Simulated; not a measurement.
## Collinear magnetic orders of Ni3Sn

Does Ni3Sn prefer parallel or opposed moments?

Main program and level: unnamed code; LDA; plane-wave spin-polarised DFT, collinear, default PAW files, self-consistent single point.

## (1) Set-up

It takes space group Fm-3m (No. 225, cubic). Conventional cell: a = 5.980 Å, b = 5.980 Å, c = 5.980 Å, α = 90.00°, β = 90.00°, γ = 90.00°. Ni has 8 Ni at 2.59 Å nearest. Nearest to Ni lie 4 Sn at 2.59 Å and 4 Ni at 2.59 Å. Nearest to Sn lie 8 Ni at 2.59 Å. Farther neighbours are not listed.

## (2) Start 1: ferro +++

The first start has every moment pointing the same way.

Input file input.yaml:

```yaml
crystal:
  lattice:
    - [0.0, 2.99, 2.99]
    - [2.99, 0.0, 2.99]
    - [2.99, 2.99, 0.0]
  atoms:
    - { symbol: Ni, position: [0.5, 0.5, 0.5], spin: 1.0 }
    - { symbol: Ni, position: [0.25, 0.25, 0.25], spin: 1.0 }
    - { symbol: Ni, position: [0.75, 0.75, 0.75], spin: 1.0 }
    - { symbol: Sn, position: [0.0, 0.0, 0.0] }
magnetization:
  spin_polarized: true
kpoints:
  mp_grid: { grid: [14, 14, 14] }
hamiltonian:
  xc: lda
scf:
  occupations: { method: fermi_dirac, width: 0.05 }
  lower_state_search: "off"
checkpoint:
  write: ground.run
  compress: false
  write_wavefunctions: false
  write_every: 100000
```

Run with:

```
$ dft run input.yaml --threads 2 --pin off --max-ram 5120MiB --backend cpu --events-out ev --progress --plain --runs-dir out
```

Numbers of over 12 decimals in the logs are rounded to 6 here.

Output:

```text
Engine: dft, aarch64-unknown-linux-gnu
Pseudopotentials: kind: paw
Pseudopotential: Ni, paw, valence charge 18, recommended cutoff 420 eV (normal), Ni.paw
Pseudopotential: Sn, paw, valence charge 14, recommended cutoff 420 eV (normal), Sn.paw
Functional definition: SPW92
  exchange = slater_x
  correlation = pw_c
Crystal: 4 atoms, lattice volume = 53.462 Å³
Basis set: ecut = 420 eV, 1037 PW (Γ)
Bands: 43, of which v1, the nominal top of the filled ones, is band 34 counted from 1 (33 counted from 0)
Symmetry: 48 space group operations
Space group: Fm-3m (ITA 225), of the structure as read, at distance tolerance 3.8e-5 Å
Magnetic group: BNS 225.116 (UNI 1618), of the structure as read, at distance tolerance 3.8e-5 Å
k-points: 104 of 2744
Non-local potential: Ni, projectors of the file, l = 0: 3, l = 1: 2, l = 2: 3, l = 3: 1
Non-local potential: Sn, projectors of the file, l = 0: 2, l = 1: 2, l = 2: 2, l = 3: 2
PAW form: soft (Blöchl's): semilocal exchange-correlation on the pseudo side does not see the compensation charge
PAW frozen core: Ni, regenerated for the run's functional, and the local potential with it (the file was generated under x = pbe(κ = 0.804, μ = 0.219515), c = pbe(β = 0.066725))
PAW frozen core: Sn, regenerated for the run's functional, and the local potential with it (the file was generated under x = pbe(κ = 0.804, μ = 0.219515), c = pbe(β = 0.066725))
PAW one-centre angular grid: Ni, 590 points (default); XC on 64 Gauss nodes
PAW one-centre angular grid: Sn, 590 points (default); XC on 64 Gauss nodes
Initial density: superposition of atomic densities (chi_scale 0.1, normalization cell)
Starting moments: Σ|m| = 3 μB on 3 of 4 sites
Initial wavefunctions: pseudopotential atomic-orbital guess
Functional: x = slater, c = lda
SCF iter   1: F=—  HF=-23201.086780 eV  |F-HF|=—  |Δ(HF+E_count)|=         —  Δρ=1.38e-1 (↑2.48e-2 ↓1.38e-1)  dr2=8.25e0  dr2_m=2.63e0  M=0.725 μB ∫|m|=0.892 μB  β_m=0.30  ethr=3.10e-3  ⟨swp⟩=6.3  Hψ=31725  notcnv=0  defer=3
preconditioner: auto → Kerker (q_TF=auto, 2.840 Å⁻¹)  [metal: Δε(μ)=0.005 eV  Ē_g=12.742 eV  σ=0.050 eV  W_gap=0.03  n_scr=14 (ndim 8)  ℏωp=33.7 eV  f_vac=0.000  D(μ)=2.30/eV (n_scr^D=14)]
spin=Collinear: Kerker preconditioning applied to the charge; magnetization (m = ρ↑ − ρ↓) channel mixes plain (no charge-response kernel on spin).
SCF iter   2: F=—  HF=-23200.321065 eV  |F-HF|=—  |Δ(HF+E_count)|=   7.66e-1  Δρ=5.41e-2 (↑4.95e-2 ↓5.41e-2)  dr2=8.58e-1  dr2_m=1.20e0  M=0.787 μB ∫|m|=0.943 μB  β_m=0.30  ethr=3.10e-3  ⟨swp⟩=3.0  Hψ=15778  notcnv=0  defer=498
SCF iter   3: F=—  HF=-23200.182509 eV  |F-HF|=—  |Δ(HF+E_count)|=   1.39e-1  Δρ=5.04e-2 (↑3.41e-2 ↓5.04e-2)  dr2=7.19e-1  dr2_m=8.13e-1  M=0.655 μB ∫|m|=0.798 μB  β_m=0.30  ethr=1.26e-3  ⟨swp⟩=2.1  Hψ=11841  notcnv=0  defer=479
SCF iter   4: F=—  HF=-23199.986045 eV  |F-HF|=—  |Δ(HF+E_count)|=   1.96e-1  Δρ=3.96e-2 (↑3.96e-2 ↓2.55e-2)  dr2=3.16e-1  dr2_m=4.40e-1  M=0.647 μB ∫|m|=0.774 μB  β_m=0.30  ethr=1.06e-3  ⟨swp⟩=3.0  Hψ=15668  notcnv=0  defer=479
SCF iter   5: F=—  HF=-23200.008394 eV  |F-HF|=—  |Δ(HF+E_count)|=   2.23e-2  Δρ=3.39e-2 (↑3.39e-2 ↓1.73e-2)  dr2=1.01e-1  dr2_m=3.17e-1  M=0.544 μB ∫|m|=0.662 μB  β_m=0.30  ethr=4.65e-4  ⟨swp⟩=2.1  Hψ=11909  notcnv=0  defer=476
SCF iter   6: F=—  HF=-23200.030279 eV  |F-HF|=—  |Δ(HF+E_count)|=   2.19e-2  Δρ=2.68e-2 (↑2.68e-2 ↓1.68e-2)  dr2=3.72e-2  dr2_m=2.32e-1  M=0.460 μB ∫|m|=0.568 μB  β_m=0.30  ethr=1.48e-4  ⟨swp⟩=2.0  Hψ=9763  notcnv=0  defer=476
SCF iter   7: F=—  HF=-23200.044938 eV  |F-HF|=—  |Δ(HF+E_count)|=   1.47e-2  Δρ=2.19e-2 (↑2.19e-2 ↓1.52e-2)  dr2=1.93e-2  dr2_m=1.67e-1  M=0.392 μB ∫|m|=0.489 μB  β_m=0.30  ethr=5.47e-5  ⟨swp⟩=1.6  Hψ=9168  notcnv=0  defer=476
SCF iter   8: F=—  HF=-23200.048612 eV  |F-HF|=—  |Δ(HF+E_count)|=   3.67e-3  Δρ=1.74e-2 (↑1.44e-2 ↓1.74e-2)  dr2=3.01e-3  dr2_m=1.24e-1  M=0.330 μB ∫|m|=0.417 μB  β_m=0.30  ethr=2.83e-5  ⟨swp⟩=1.9  Hψ=10705  notcnv=0  defer=476
Mixer restart at iter 8: flushing history
spin-set hold released at iteration 8 (site moments contracting): the magnetisation degrees of freedom join the quasi-Newton model from the next iteration; the mixer history was flushed
SCF iter   9: F=—  HF=-23200.056815 eV  |F-HF|=—  |Δ(HF+E_count)|=   8.20e-3  Δρ=1.46e-2 (↑1.25e-2 ↓1.46e-2)  dr2=2.38e-3  dr2_m=8.98e-2  M=0.282 μB ∫|m|=0.359 μB  β_m=0.44  ethr=4.43e-6  ⟨swp⟩=1.6  Hψ=10057  notcnv=0  defer=476
[...]
SCF iter  12: F=—  HF=-23200.076063 eV  |F-HF|=—  |Δ(HF+E_count)|=   5.79e-3  Δρ=1.44e-3 (↑1.44e-3 ↓1.11e-3)  dr2=1.06e-3  dr2_m=3.20e-4  M=0.006 μB ∫|m|=0.021 μB  β_m=0.68  ethr=8.66e-7  ⟨swp⟩=2.4  Hψ=16705  notcnv=0  defer=480
SCF iter  13: F=—  HF=-23200.076426 eV  |F-HF|=—  |Δ(HF+E_count)|=   3.63e-4  Δρ=8.93e-4 (↑4.16e-4 ↓8.93e-4)  dr2=1.77e-4  dr2_m=1.66e-4  M=0.007 μB ∫|m|=0.015 μB  β_m=0.74  ethr=8.66e-7  ⟨swp⟩=2.0  Hψ=14910  notcnv=0  defer=480
SCF iter  14: F=—  HF=-23200.076390 eV  |F-HF|=—  |Δ(HF+E_count)|=   3.62e-5  Δρ=4.10e-4 (↑4.10e-4 ↓3.33e-4)  dr2=1.23e-4  dr2_m=3.01e-5  M=0.000 μB ∫|m|=0.007 μB  β_m=0.75  ethr=2.61e-7  ⟨swp⟩=2.0  Hψ=15574  notcnv=0  defer=480
SCF iter  15: F=—  HF=-23200.076392 eV  |F-HF|=—  |Δ(HF+E_count)|=   1.71e-6  Δρ=2.60e-4 (↑2.19e-4 ↓2.60e-4)  dr2=4.16e-5  dr2_m=1.16e-5  M=0.000 μB ∫|m|=0.004 μB  β_m=0.88  ethr=1.81e-7  ⟨swp⟩=2.0  Hψ=11455  notcnv=0  defer=480
SCF iter  16: F=—  HF=-23200.076396 eV  |F-HF|=—  |Δ(HF+E_count)|=   4.21e-6  Δρ=1.56e-4 (↑1.11e-4 ↓1.56e-4)  dr2=1.12e-5  dr2_m=3.82e-6  M=0.000 μB ∫|m|=0.002 μB  β_m=0.83  ethr=6.12e-8  ⟨swp⟩=1.0  Hψ=8471  notcnv=0  defer=480
SCF iter  17: F=—  HF=-23200.076394 eV  |F-HF|=—  |Δ(HF+E_count)|=   1.88e-6  Δρ=4.63e-5 (↑2.22e-5 ↓4.63e-5)  dr2=7.91e-7  dr2_m=3.38e-7  M=0.000 μB ∫|m|=0.001 μB  β_m=0.92  ethr=1.64e-8  ⟨swp⟩=2.0  Hψ=11422  notcnv=0  defer=480
SCF iter  18: F=—  HF=-23200.076394 eV  |F-HF|=—  |Δ(HF+E_count)|=   1.06e-7  Δρ=1.87e-5 (↑1.87e-5 ↓1.24e-5)  dr2=3.79e-7  dr2_m=5.60e-9  M=0.000 μB ∫|m|=0.000 μB  β_m=0.67  ethr=1.16e-9  ⟨swp⟩=2.0  Hψ=12649  notcnv=0  defer=480
iter 19 did not close the SCF: its close was put off for a magnetic moment that had not settled (scf_convergence_deferred on its scf_iter line)
SCF iter  19: F=-23200.076394 eV  HF=-23200.076394 eV  |F-HF|=5.16e-9  |Δ(HF+E_count)|=   1.98e-8  Δρ=2.55e-6 (↑2.55e-6 ↓1.25e-6)  dr2=5.66e-9  dr2_m=2.57e-10  M=-0.000 μB ∫|m|=0.000 μB  β_m=0.83  ethr=1.47e-10  ⟨swp⟩=2.0  Hψ=20969  notcnv=0
SCF iter  20: F=-23200.076394 eV  HF=-23200.076394 eV  |F-HF|=6.55e-10  |Δ(HF+E_count)|=  2.91e-11  Δρ=7.36e-7 (↑7.36e-7 ↓5.62e-7)  dr2=7.13e-10  dr2_m=8.80e-12  M=-0.000 μB ∫|m|=0.000 μB  ethr=8.33e-12  ⟨swp⟩=1.5  Hψ=19875  notcnv=0
WARN: the starting moments were not kept: the SCF closed with an absolute magnetisation of 3.7e-6 μB, where they sum to 3 μB in size (3 sites). That is at most 0.1 of that sum. Measured as dr2_m measures the in/out step, that magnetisation stands 7.2e-12 eV from none, at or under the dr2_threshold of 1.0e-7 eV: it is no larger than a step whose dr2_m would equal this threshold. The system may hold no moment; this SCF [...]
SCF 1 converged in 20 iterations: F = -23200.076394 eV  dr2 = 7.13e-10
  greatest PAW one-centre occupation: 1.002 electrons in one spin orbital (limit 2), on the Ni atom at site 2 (counted from 0), in its partial waves of l = 1
SCF converged after 20 iterations
Magnetization: -0.0000 μB (34.0000 up, 34.0000 down)
Absolute magnetization: 0.0000 μB (∫|ρ↑−ρ↓|, with the PAW one-centre terms)
Spin contamination: 0.0000 ħ² per cell (⟨S²⟩ above its minimum at these occupations)
Per-site moments (μB) at R_I (Å): [(1.0358410721264093e-7, 1.068134), (-8.192478785412146e-7, 1.068134), (-8.192478784947591e-7, 1.068134), (4.035020788119804e-8, 1.068134)]
Free energy (F): -23200.076394 eV
Harris-Foulkes:  -23200.076394 eV  (|F-HF|=6.55e-10)
Internal energy: -23200.051879 eV  (E = F + TS)
E sigma→0 (E₀):  -23200.064136 eV
Entropy (-TS):   -0.024515 eV (-6.129 meV/atom)
Fermi energy:    16.356693 eV
--- Per-component energies (eV) ---
  E_band       = -920.756291
  E_kinetic    = 1044.837270
  E_local      = -11789.160539  (includes V_loc(G=0)·N_el)
  E_nonlocal   = 1905.725306
  E_hartree    = 5155.424782
  E_xc         = -630.642985
  E_vxc        = -424.747312  (∫ρ·V_xc dr)
  E_paw        = -8704.487240  (= ΣΔE_a)
  E_vpaw       = -1968.261012  (= ΣTr[D̂ρ^β])
  E_aug_tail   = 0.001301  (compensation charges beyond the density's cutoff)
  E_ewald      = -10183.477033
  E_core_change = 1.727260  (= ΣΔE_core)
  E_smearing   = -0.024515  (= −TS)
  E_closure    = 0.000000  (closes the sum)
  Σ components = -23200.076394   (vs F -23200.076394, Δ=0.00e0)
```

Wall time 35 s (2 threads of Arm Neoverse N1, shared host); peak memory 0.58 GiB; 69 s of CPU time.

The site moment vanishes on all atoms.

The run ends non-magnetic by the rule used here (no moment over 0.15 μB; the largest is 0.000).

## (3) Order 2, typed as antiferro q=(0,0,1/2) +−−+−+

Wavevectors q are in fractions of the reciprocal vectors of the first cell as typed.

Now an order with opposed moments, at the same cutoff and smearing.

This order needs a doubled cell of 8 atoms.

input.yaml, the sections that differ from step 2:

```yaml
crystal:
  lattice:
    - [0.0, 2.99, 2.99]
    - [2.99, 0.0, 2.99]
    - [5.98, 5.98, 0.0]
  atoms:
    - { symbol: Ni, position: [0.5, 0.5, 0.25], spin: 1.0 }
    - { symbol: Ni, position: [0.5, 0.5, 0.75], spin: -1.0 }
    - { symbol: Ni, position: [0.25, 0.25, 0.125], spin: -1.0 }
    - { symbol: Ni, position: [0.25, 0.25, 0.625], spin: 1.0 }
    - { symbol: Ni, position: [0.75, 0.75, 0.375], spin: -1.0 }
    - { symbol: Ni, position: [0.75, 0.75, 0.875], spin: 1.0 }
    - { symbol: Sn, position: [0.0, 0.0, 0.0] }
    - { symbol: Sn, position: [0.0, 0.0, 0.5] }
kpoints:
  mp_grid: { grid: [14, 14, 7] }
# magnetization, hamiltonian, scf, checkpoint: as in step 2
```

Output:

```text
[...]
Crystal: 8 atoms, lattice volume = 106.924 Å³
Basis set: ecut = 420 eV, 2093 PW (Γ)
Bands: 86, of which v1, the nominal top of the filled ones, is band 68 counted from 1 (67 counted from 0)
Symmetry: 12 space group operations
[...]
k-points: 144 of 1372
[...]
Starting moments: Σ|m| = 6 μB on 6 of 8 sites
Starting magnetic order: antiferromagnet; a translation exchanges its spin sublattices: spin-degenerate at every k-point
[...]
SCF iter   1: F=—  HF=-46402.206208 eV  |F-HF|=—  |Δ(HF+E_count)|=         —  Δρ=9.94e-2 (↑9.94e-2 ↓9.94e-2)  dr2=1.67e1  dr2_m=5.27e0  M=0.000 μB ∫|m|=1.721 μB  β_m=0.30  ethr=3.10e-3  ⟨swp⟩=5.9  Hψ=44501  notcnv=0  defer=18
[...]
SCF iter  21: F=-46400.152787 eV  HF=-46400.152787 eV  |F-HF|=2.55e-10  |Δ(HF+E_count)|=  2.62e-10  Δρ=2.63e-7 (↑2.63e-7 ↓2.63e-7)  dr2=2.85e-10  dr2_m=2.20e-12  M=0.000 μB ∫|m|=0.000 μB  ethr=1.61e-12  ⟨swp⟩=1.0  Hψ=25380  notcnv=0
[...]
SCF 1 converged in 21 iterations: F = -46400.152787 eV  dr2 = 2.85e-10
[...]
SCF converged after 21 iterations
Magnetization: 0.0000 μB (68.0000 up, 68.0000 down)
Absolute magnetization: 0.0000 μB (∫|ρ↑−ρ↓|, with the PAW one-centre terms)
[...]
Per-site moments (μB) at R_I (Å): [(5.622225839899207e-7, 1.068134), (-5.622225839899206e-7, 1.068134), (-2.0461283717424661e-7, 1.068134), (2.046128371742466e-7, 1.068134), (-2.046128371742466e-7, 1.068134), (2.0461283717424664e-7, 1.068134), (0.0, 1.068134), (0, 1.068134)]
Free energy (F): -46400.152787 eV
[...]
Internal energy: -46400.103758 eV  (E = F + TS)
E sigma→0 (E₀):  -46400.128273 eV
Entropy (-TS):   -0.049029 eV (-6.129 meV/atom)
Fermi energy:    16.356696 eV
[...]
```

Elapsed: 2.1 min, on 2 threads; peak memory 1.5 GiB.

The site moment vanishes on all atoms.

The run ends non-magnetic by the rule used here (no moment over 0.15 μB; the largest is 0.000).

## (4) Outcome

```json
{
 "lowest state found": "non-magnetic",
 "starts that kept a moment": "0 of 2"
}
```

What this shows: None of the 2 starts keeps a moment, so these runs find no magnetism at this level; orders in larger cells may still exist. The runs' energies spread over under 0.001 meV an atom.

What this leaves open: Only free energies at a smearing of 0.05 eV are compared; with states at the Fermi level the differences shift at zero width. Only the starts of this study were tried, which is no proof of the ground state: further patterns and wavevectors are not in the ranking. The cell is a database entry; whether it is the phase that this substance takes at low temperature was not checked, so the results belong to this structure alone. The program's own search for lower states was off in the run that this rests on.

[Logs and program files are shortened in this print: banners, set-up blocks, solver, clock and traceback lines can be left out without a mark of their own.]

[Logs are printed without paths, hosts, clocks, repeated set-up lines and the standing remarks that a program may print on its own settings, such as how far it seeks lower states.]

[Hosts, paths, dates, database ids (printed as entryN), source tags and the programs' standing remarks are cut or masked in the printed files.]

[Where a cell is said to come from a database of computed structures, the database is the Materials Project.]
